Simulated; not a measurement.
# Screened on-site repulsion and Hund exchange of the Ti t₂g orbitals in cubic SrTiO₃

## Problem

Electrons doped into cubic SrTiO₃, or collected at one of its interfaces, occupy the Ti t₂g bands. A lattice model of these electrons needs their on-site repulsion $U$ and Hund exchange $J$. Both are smaller than in a free ion because the other electrons of the crystal screen them.

The constrained random-phase approximation (RPA) leaves out of this screening the transitions inside the target bands, since the lattice model treats those itself. In the undoped crystal the t₂g bands are empty, so there are no such transitions to remove. Only electrons screen here: the large lattice polarisability due to the soft mode is not included.

The bare interactions and the long-wave screening below are computed values. Starting structures of one or more of the runs came from the Crystallography Open Database.

| quantity | symbol | value | unit | origin |
| --- | --- | --- | --- | --- |
| volume of the cell | $V$ | 59.56 | Å³ | from the cell |
| valence electrons in the cell: 1 Sr × 2 + 1 Ti × 4 + 3 O × 6 | $N$ | 24 | – | counted from the periodic table |
| bare on-site repulsion, mean over the orbitals of the metal shell | $V_0$ | 15.32 | eV | computed [1] |
| bare Hund exchange | $J_0$ | 0.534 | eV | computed [1] |
| long-wave limit of the constrained inverse dielectric function | $\varepsilon_r^{-1}(0)$ | 0.160 | – | computed [1] |

[1] Computed: unnamed code, constrained RPA on LDA, plane waves, PAW.

Constants: $\hbar^2/2m_0$ = 3.81 eV Å²; $e^2/4\pi\varepsilon_0$ = 14.4 eV Å; $a_B$ = 0.52918 Å.

1. Express the bare repulsion through the form factor of a Gaussian orbital density, and find the width of that density.
2. Estimate $U$ by dividing the bare repulsion by the long-wave dielectric constant.
3. Construct a dielectric function that depends on wavenumber, and estimate $U$ in a homogeneous medium.
4. Explain why $J$ is screened much less than $U$, and estimate it.

## Bare repulsion of a Gaussian density

In the formulas $e^2$ stands for $e^2/4\pi\varepsilon_0$. For an orbital density $\rho=|\phi|^2$ the starting equation is

$$U=\iint \rho(\mathbf r)\,[\varepsilon_r^{-1}v](\mathbf r,\mathbf r')\,\rho(\mathbf r')\,d^3r\,d^3r' .$$

The first approximation is a homogeneous medium, in which the interaction depends only on $\mathbf r-\mathbf r'$. With $v(q)=4\pi e^2/q^2$ and a spherical density of form factor $f(q)$,

$$U=\int\frac{d^3q}{(2\pi)^3}\,\frac{4\pi e^2}{q^2}\,\frac{|f(q)|^2}{\varepsilon_r(q)}
=\frac{2e^2}{\pi}\int_0^\infty \frac{|f(q)|^2}{\varepsilon_r(q)}\,dq .$$

The second approximation is the shape $\rho\propto\exp(-r^2/2\sigma^2)$, which gives $|f|^2=\exp(-\sigma^2q^2)$. Without screening,

$$V_0=\frac{2e^2}{\pi}\,\frac{\sqrt\pi}{2\sigma}=\frac{e^2}{\sqrt\pi\,\sigma},$$

$$\sigma=\frac{14.4\ \text{eV Å}}{\sqrt\pi\times15.32\ \text{eV}}=0.5303\ \text{Å}.$$

## Division by the long-wave constant

If the long-wave screening acted at every wavenumber, it could be taken out of the integral:

$$\varepsilon_r(0)=\frac{1}{0.160}=6.25,\qquad U^{(0)}=15.32\ \text{eV}\times0.160=2.45\ \text{eV}.$$

Since $\varepsilon_r^{-1}(q)$ rises from its long-wave value towards one, the homogeneous integral must lie above this.

## Screening that fades with wavenumber

Let the electrons respond at each $q$ as a single oscillator of energy $E(q)$. At high frequency they must respond as free electrons, with $\varepsilon\to1-\omega_p^2/\omega^2$. This fixes the oscillator strength, and at zero frequency

$$\varepsilon(q)=1+\frac{(\hbar\omega_p)^2}{E^2(q)} .$$

Three limits determine $E(q)$:

- At $q\to0$ the long-wave constant requires $E^2=(\hbar\omega_p)^2/(\varepsilon_r(0)-1)$.
- In a metal at small $q$, $\varepsilon=1+q_{TF}^2/q^2$ with $q_{TF}^2=4\pi e^2\,\partial n/\partial\mu$. For free electrons $\partial n/\partial\mu=m_0k_F/\pi^2\hbar^2$, so $q_{TF}^2=4k_F/\pi a_B$ with $k_F=(3\pi^2n)^{1/3}$.
- At large $q$ an electron takes up the recoil energy $\hbar^2q^2/2m_0$.

Adding the three contributions to $E^2$ is an interpolation:

$$\varepsilon(q)=1+\left[\frac{1}{\varepsilon_r(0)-1}+\frac{q^2}{q_{TF}^2}+\left(\frac{\hbar^2q^2/2m_0}{\hbar\omega_p}\right)^2\right]^{-1}.$$

The cell holds 24 valence electrons, so

$$n=\frac{24}{59.56\ \text{Å}^3}=0.4030\ \text{Å}^{-3},$$

$$\hbar\omega_p=\sqrt{8\pi n\,e^2\,\frac{\hbar^2}{2m_0}}=\sqrt{10.13\times14.4\times3.81}\ \text{eV}=23.57\ \text{eV},$$

$$q_{TF}=\sqrt{\frac{4\,(11.93)^{1/3}}{1.662}}\ \text{Å}^{-1}=2.345\ \text{Å}^{-1}.$$

The integral is done by the midpoint rule, with intervals of 0.5 Å⁻¹ up to 5 Å⁻¹.

form factor and single-pole inverse dielectric function at the centres of intervals of 0.5 1/Å (from the two formulas):

| q (1/Å) | exp(−σ²q²) | 1/ε(q) | product |
| --- | --- | --- | --- |
| 0.25 | 0.983 | 0.168 | 0.165 |
| 0.75 | 0.854 | 0.231 | 0.197 |
| 1.25 | 0.644 | 0.350 | 0.226 |
| 1.75 | 0.423 | 0.498 | 0.210 |
| 2.25 | 0.241 | 0.640 | 0.154 |
| 2.75 | 0.119 | 0.754 | 0.0899 |
| 3.25 | 0.0513 | 0.834 | 0.0428 |
| 3.75 | 0.0192 | 0.888 | 0.0170 |
| 4.25 | 0.00622 | 0.923 | 0.00574 |
| 4.75 | 0.00176 | 0.946 | 0.00166 |

The last column adds up to 1.11, hence

$$U^{(1)}=\frac{2\times14.4\ \text{eV Å}}{\pi}\times1.11\times0.5\ \text{Å}^{-1}=5.09\ \text{eV}.$$

As a check on the grid, the second column summed in the same way returns $V_0$.

## Why Hund's exchange escapes

The exchange integral contains the overlap density $\phi_a\phi_b$ of two different orbitals in place of $|\phi|^2$. At small $q$ its form factor is

$$f_{ab}(\mathbf q)=\int\phi_a\phi_b\left[1-i\,\mathbf q\cdot\mathbf r-\tfrac12(\mathbf q\cdot\mathbf r)^2+\dots\right]d^3r .$$

The first term vanishes because the orbitals are orthogonal. The second vanishes because both are even about the Ti site. What remains is a quadrupole and higher multipoles, which the efficient long-wave screening hardly touches.

For a multipole of order $l$, take $|f_{ab}|^2\propto q^{2l}\exp(-\sigma^2q^2)$. Setting the derivative to zero gives a peak at $q=\sqrt l/\sigma$. The unit of this scale is

$$q_J=\frac1\sigma=\frac{1}{0.5303\ \text{Å}}=1.89\ \text{Å}^{-1}.$$

Two d orbitals produce $l=2$ and $l=4$, with peaks at $\sqrt2\,q_J$ and $2q_J$. The estimate uses the upper one. The first two terms of the bracket in $\varepsilon(q)$ then give

$$\frac{1}{6.25-1}+\left(\frac{2\times1.89}{2.345}\right)^2=2.789,$$

and the third gives

$$\left(\frac{3.81\times(2\times1.89)^2}{23.57}\right)^2=(2.310)^2=5.335 .$$

$$J^{(1)}=\frac{0.534\ \text{eV}}{1+1/(2.789+5.335)}=0.48\ \text{eV}.$$

| step | symbol | value | unit |
| --- | --- | --- | --- |
| valence-electron density | $n$ | 0.4030 | 1/Å³ |
| free-electron plasma energy | $\hbar\omega_p$ | 23.57 | eV |
| width parameter of the orbital | $\sigma$ | 0.5303 | Å |
| long-wave dielectric constant | $\varepsilon_r(0)$ | 6.25 | – |
| simple division | $U^{(0)}$ | 2.45 | eV |
| Thomas-Fermi wavenumber | $q_{TF}$ | 2.345 | 1/Å |
| sum of the products | $\sum$ | 1.11 | – |
| homogeneous model | $U^{(1)}$ | 5.09 | eV |
| wavenumber at which q²exp(−σ²q²) peaks | $q_J$ | 1.89 | 1/Å |
| J screened by the model at twice that wavenumber | $J^{(1)}$ | 0.48 | eV |

## Against the full constrained RPA

The reference is a constrained-RPA calculation on LDA bands, not a measurement. The inputs $V_0$, $J_0$ and $\varepsilon_r^{-1}(0)$ come from the same calculation, so the comparison tests only how screening is distributed in space.

| quantity | this estimate | held against | unit | estimate less reference |
| --- | --- | --- | --- | --- |
| simple division, against the constrained-RPA U | 2.45 | 3.26 (a) | eV | −0.810 (−25 %) |
| homogeneous model, against the same | 5.09 | 3.26 (a) | eV | +1.83 (+56 %) |
| J, against the constrained-RPA J | 0.48 | 0.40 (a) | eV | +0.0800 (+20.0 %) |

(a) Full calculation, as in [1].

The full calculation reduces the repulsion to roughly a fifth of its bare value. Simple division reduces it too far, and the homogeneous model not far enough.

The Gaussian shape alone cannot explain the excess of the homogeneous model. The value of $V_0$ fixes the area under $|f|^2$, which nowhere exceeds one, so the weight must reach at least to about 1.7 Å⁻¹. Even a density with all its weight below that limit would have a mean $\varepsilon^{-1}$ above a quarter in this model, still more than the reference ratio.

Nor is the electron count enough. Including the shallow Ti and Sr core shells would add 16 electrons. The $q^2$ term, which leads over most of the integral, varies as $n^{-1/3}$ and would fall by only about a sixth.

A likely main cause, argued here rather than computed, is that the medium is not homogeneous; the interpolated $\varepsilon(q)$ may contribute as well. The O 2p bands contain a share of Ti d character, and an electron added on Ti pushes that share back towards oxygen. The screening charge therefore forms where the orbital sits. Simple division omits this local response but keeps long-wave screening at short distances, and the two errors partly cancel.

For $J$ the full calculation keeps about 0.75 of the bare value. Within the model, most of the excess comes from evaluating the screening at the $l=4$ peak. Near the quadrupole peak, at about 2.7 Å⁻¹, the table gives an inverse dielectric function close to 0.75. That closeness should not be pressed, because one wavenumber stands for a broad distribution and $\sigma$ was fitted to a different density. The weak screening of $J$ is secure; its second digit is not.

These are zero-frequency values for one choice of orbitals and energy window. Well above the plasmon energy the electrons cannot follow, and $U$ returns towards $V_0$.

## The next calculation

The step beyond the homogeneous model is to keep the full matrix $\varepsilon^{-1}_{\mathbf G\mathbf G'}(\mathbf q)$, which couples different reciprocal-lattice vectors and so describes the local response. The constrained-RPA reference already takes this step.

To improve the reference itself, the LDA bands should be replaced by quasiparticle bands. Their wider gap weakens the screening and raises $U$. Including the attraction between electron and hole in the response would act the other way, so the two corrections belong together.

The run (SCF and constrained RPA, LDA, SrTiO3, 5 atoms, k-mesh 6×6×6, cutoff 420 eV, screening k-mesh 6×6×6) took 1.9 min on 4 threads of Arm Neoverse V1, shared host.
